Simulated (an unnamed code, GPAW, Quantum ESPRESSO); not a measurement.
# The valence band of MgTe as photoemission sees it, part 8 of 8

What would valence photoemission of MgTe look like, and what sets its shape?

unnamed code, Quantum ESPRESSO 7.5 and GPAW 26.7.0; DFT, PBE, plane-wave PAW, default files, scalar-relativistic (the session's first sound run).

So far. Step 6 (Quantum ESPRESSO: self-consistent run): At this level the gap is 2.56 eV on the k-mesh of the self-consistent run, which can miss the band edges. Step 9 (Quantum ESPRESSO: bands): On this path the gap is direct, 2.56 eV, with the valence top at Γ and the conduction bottom at Γ.

### Step 12. Other settings

This step: DFT, PBE, plane-wave PAW, default files, with spin-orbit coupling; changed: scf.lower_state_search = "full", hamiltonian.pseudopotentials = {"kind": "paw_fr"}, magnetization = {"noncollinear": true, "spin_orbit": true}, kpoints.mp_grid.grid = [3, 3, 2] (unnamed code).

Other settings are tried.

Input file input.yaml:

```yaml
crystal:
  lattice:
    - [4.52, 0.0, 0.0]
    - [-2.26, 3.9144348251, 0.0]
    - [0.0, 0.0, 7.33]
  atoms:
    - { symbol: Te, position: [0.6666666667, 0.3333333333, 0.885] }
    - { symbol: Te, position: [0.3333333333, 0.6666666667, 0.385] }
    - { symbol: Mg, position: [0.6666666667, 0.3333333333, 0.5] }
    - { symbol: Mg, position: [0.3333333333, 0.6666666667, 0.0] }
kpoints:
  mp_grid: { grid: [3, 3, 2] }
scf:
  occupations: { method: fermi_dirac, width: 0.02 }
  n_extra_bands: 12
  lower_state_search: full
hamiltonian:
  xc: pbe
  pseudopotentials: { kind: paw_fr }
output:
  forces: true
  stress: true
  dos:
    projected: true
    de: 0.05
    e_range: [-28, 12]
    nscf_kmesh: { grid: [12, 12, 6] }
magnetization:
  noncollinear: true
  spin_orbit: true
```

On the command line:

```console
$ dft run input.yaml --threads 2 --pin off --max-ram 6144MiB --backend cpu --events-out ev --progress --plain --runs-dir out
```

Numbers of over 12 decimals in the logs are rounded to 6 here.

The log of the run:

```text
[...]
the run goes by scf.lower_state_search full: where its kind and settings allow, a search for a lower-energy state can add stability tests and further SCF calculations, which can take many times as long as the SCF (see the manual's entry of the key); standard usually adds fewer, off none
[...]
Crystal: 4 atoms, lattice volume = 129.691 Å³
Basis set: ecut = 420 eV, 2539 PW (Γ), exchange–correlation on 64×64×100 points (8 copies of the dense FFT grid, shifted against one another)
Bands: 64, of which v1, the nominal top of the filled ones, is band 52 counted from 1 (51 counted from 0)
Symmetry: 12 space group operations + 12 with time reversal
[...]
k-points: 6 of 18
Projection manifold: j_resolved (fully-relativistic pseudo-atomic orbitals)
[...]
SCF iter   1: F=—  HF=-17816.418164 eV  |F-HF|=—  |Δ(HF+E_count)|=         —  Δρ=2.89e-2  dr2=8.01e-1  dr2_m=0.00e0 (ungated)  ethr=3.10e-3  |M|=0.00e0 ∫|m|=0.00e0 μB  |m|>n=0.0e0 m-floor=0.0e0 τ_xc=0.0e0  β_m=0.30  ⟨swp⟩=11.2  Hψ=2250  notcnv=0
[...]
SCF iter   8: F=-17816.316755 eV  HF=-17816.316754 eV  |F-HF|=4.84e-8  |Δ(HF+E_count)|=   4.64e-6  Δρ=7.22e-6  dr2=5.60e-8  dr2_m=0.00e0 (ungated)  ethr=1.92e-10  |M|=0.00e0 ∫|m|=0.00e0 μB  |m|>n=0.0e0 m-floor=0.0e0 τ_xc=0.0e0  ⟨swp⟩=12.2  Hψ=2171  notcnv=0
SCF 1 converged in 8 iterations: F = -17816.316755 eV  dr2 = 5.60e-8
[...]
Symmetry: 1 space group operations
k-points: 18
Projection manifold: j_resolved (fully-relativistic pseudo-atomic orbitals)
[...]
iter 1 solved again at ethr=9.91e-7 eV; its pass at ethr=3.10e-3 eV (dr2=5.15e-4 eV) is discarded
SCF iter   1: F=—  HF=-17816.316742 eV  |F-HF|=—  |Δ(HF+E_count)|=         —  Δρ=8.40e-6  dr2=7.61e-8  dr2_m=5.29e-12 (ungated)  ethr=9.91e-7  |M|=6.39e-8 ∫|m|=1.16e-5 μB  |m|>n=0.0e0 m-floor=0.0e0 τ_xc=0.0e0  β_m=0.30  ⟨swp⟩=3.8  Hψ=9734  notcnv=0
eigensolver tolerance schedule: the retry pair's looser diagonalisation over-reported the residual by 6769.26 of it (diagonalisation noise at an unbounded share of the residual, at the tolerance the schedule requests for it); recorded, not acted on — ethr = c·dr2/N_el stays at c = 1.0e-1
[...]
SCF iter   2: F=—  HF=-17816.316754 eV  |F-HF|=—  |Δ(HF+E_count)|=   1.29e-5  Δρ=4.46e-6  dr2=2.43e-8  dr2_m=4.72e-13 (ungated)  ethr=1.46e-10  |M|=7.35e-10 ∫|m|=1.75e-7 μB  |m|>n=0.0e0 m-floor=0.0e0 τ_xc=0.0e0  β_m=0.41  ⟨swp⟩=4.1  Hψ=3508  notcnv=0
SCF iter   3: F=-17816.316755 eV  HF=-17816.316755 eV  |F-HF|=2.17e-8  |Δ(HF+E_count)|=   3.31e-8  Δρ=2.35e-6  dr2=8.81e-9  dr2_m=1.03e-14 (ungated)  ethr=4.67e-11  |M|=5.70e-11 ∫|m|=2.20e-8 μB  |m|>n=0.0e0 m-floor=0.0e0 τ_xc=0.0e0  ⟨swp⟩=1.0  Hψ=2958  notcnv=0
SCF 2 converged in 3 iterations: F = -17816.316755 eV  dr2 = 8.81e-9
an SCF from the run's close, with 11 of the crystal's symmetry operations given up (18 k-points in place of 6), reached no lower state that the run goes on to. This is no proof of a minimum
[...]
SCF converged after 8 iterations
Magnetization: |M| = 0.0000 μB,  M = (+0.0000, +0.0000, +0.0000) μB
Absolute magnetization: 0.0000 μB (∫|m|)
  site 0: m = (+0.0000, +0.0000, +0.0000) μB, |m| = 0.0000 μB  (R = 1.13 Å)
  site 1: m = (+0.0000, +0.0000, +0.0000) μB, |m| = 0.0000 μB  (R = 1.13 Å)
  site 2: m = (+0.0000, +0.0000, +0.0000) μB, |m| = 0.0000 μB  (R = 1.13 Å)
  site 3: m = (+0.0000, +0.0000, +0.0000) μB, |m| = 0.0000 μB  (R = 1.13 Å)
Free energy (F): -17816.316755 eV
[...]
Internal energy: -17816.316755 eV  (E = F + TS)
E sigma→0 (E₀):  -17816.316755 eV
Fermi energy:    6.241040 eV
[...]
--- Forces (eV/Å), atoms counted from 1 ---
  atom   1  Te     0.00000000    -0.00000000    -0.23099162
  atom   2  Te     0.00000000    -0.00000000    -0.23099162
  atom   3  Mg     0.00000000     0.00000000     0.23087293
  atom   4  Mg     0.00000000    -0.00000000     0.23087293
  max |Σ_I F_I| component: 2.37e-4 eV/Å
--- Stress (GPa, compression-positive) ---
        3.440370       0.000000       0.000000
        0.000000       3.440370      -0.000000
        0.000000      -0.000000       1.241968
  P = ⅓ Tr σ = 2.7076 GPa (27.076 kbar)
--- Band table (eV; the first three rows and the last of 6) ---
  k-point 0: bands = [... 48 lower, 4.9674, 4.9674, 5.0756, 5.0756, 7.4064, 7.4064, 7.7510, 7.7510, ... 8 higher]
  k-point 1: bands = [... 48 lower, 4.6852, 4.6852, 4.6852, 4.6852, 8.2973, 8.2973, 8.2973, 8.2973, ... 8 higher]
  k-point 2: bands = [... 48 lower, 4.0543, 4.1089, 4.5217, 4.5269, 8.1218, 8.1262, 8.7861, 8.8017, ... 8 higher]
  k-point 5: bands = [... 48 lower, 4.0972, 4.0972, 4.2361, 4.2361, 8.6862, 8.6862, 8.7008, 8.7008, ... 8 higher]
```

It took 2.7 min on 2 threads of Arm Neoverse V2, shared host; peak memory 0.9 GiB.

The run finished with changed settings (scf.lower_state_search = "full", hamiltonian.pseudopotentials = {"kind": "paw_fr"}, magnetization and kpoints.mp_grid.grid = [3, 3, 2]); it serves as a test.

Side by side:

| quantity | this run | sound run | difference |
| --- | --- | --- | --- |
| Fermi energy (eV) | 6.2410 | 6.0994 | 0.142 |
| pressure (GPa) | 2.7076 | 2.4109 | 0.297 |
| gap on the k-mesh (eV) | 2.3308 | 2.5615 | -0.231 |
| share of occupied states in no projected shell (of the occupied states in the window) | 0.0179 | 0.0177 | 2.0e-4 |

One result that differs is the pressure, 2.71 GPa against 2.41 GPa.

### Step 13. Summary of results

```json
{"least gap on the mesh and the path": "2.56 eV", "strongest listed peak within 13 eV of the zero, at 1486.7 eV": "0.8 eV binding, mostly Te 5p", "strongest listed peak within 13 eV of the zero, at 21.2 eV": "0.8 eV binding, mostly Te 5p", "PBE (31 s on 2 threads)": "gap 2.56 eV, highest Al Kα peak within 13 eV at 0.8 eV (Te 5p)", "spin–orbit (3.5 min on 2 threads)": "gap 2.34 eV, highest Al Kα peak within 13 eV at 1.0 eV (Te 5p)", "LDA (30 s on 2 threads)": "gap 2.32 eV, highest Al Kα peak within 13 eV at 0.7 eV (Te 5p)", "coarse-dos (7.2 s on 2 threads)": "gap 2.56 eV on a coarse mesh, an upper bound, highest Al Kα peak within 13 eV at 0.8 eV (Te 5p)", "qe": "gap 2.56 eV, highest Al Kα peak within 13 eV at 0.8 eV (Te 5p)"}
```

**Reading.** MgTe is an insulator or semiconductor at the base level (gap 2.56 eV), and its valence spectrum changes with photon energy as the shells' cross sections do. At 21.2 eV the valence spectrum has its highest listed peaks within 10.8 eV at 0.8 eV (Te 5p) and 3.0 eV (Te 5p). At 1486.7 eV the valence spectrum has its highest listed peaks within 11.6 eV at 0.8 eV (Te 5p), 3.0 eV (Te 5p) and 9.8 eV (Te 5s). The shell named is the one with most of the intensity, cross sections included, not always the one with most states there. In the main run, from 1486.7 eV towards hard X-rays the Te 5s share grows by 19 points, as its cross section falls more slowly with photon energy than those of the shells it gains on. With spin-orbit coupling on, the gap on the path moves from 2.56 to 2.34 eV. With LDA, the gap on the path moves from 2.56 to 2.32 eV. With coarser mesh for the DOS, the gap stays within 0.02 eV. The plane-wave programs agree on the gap on the path to 0.02 eV. At 21.2 eV the area is led by Te 5p (98 %), at 9251.7 eV by Te 5s (52 %), since cross sections fall faster with photon energy for shells of higher angular momentum. These are Kohn–Sham levels; self-energy shifts and satellites are missing. Each run has its own recipe for the spectra (widths, photon energies, in some runs the light), so peak heights and places can differ between runs for that reason too. Semilocal Kohn–Sham gaps are too small as a rule.

[Logs are printed without paths, hosts, clocks, repeated set-up lines and the standing remarks that a program may print on its own settings, such as how far it seeks lower states.]

[Hosts, paths, dates, database ids (printed as entryN), source tags and the programs' standing remarks are cut or masked in the printed files.]

[Maps of the electrostatic potential energy from the unnamed code leave out the sawtooth potential of an applied field or a dipole correction, so their vacuum need not be flat; work functions include it.]

[Peak lists hold at most the 14 tallest peaks of each spectrum; further lines can be left out.]
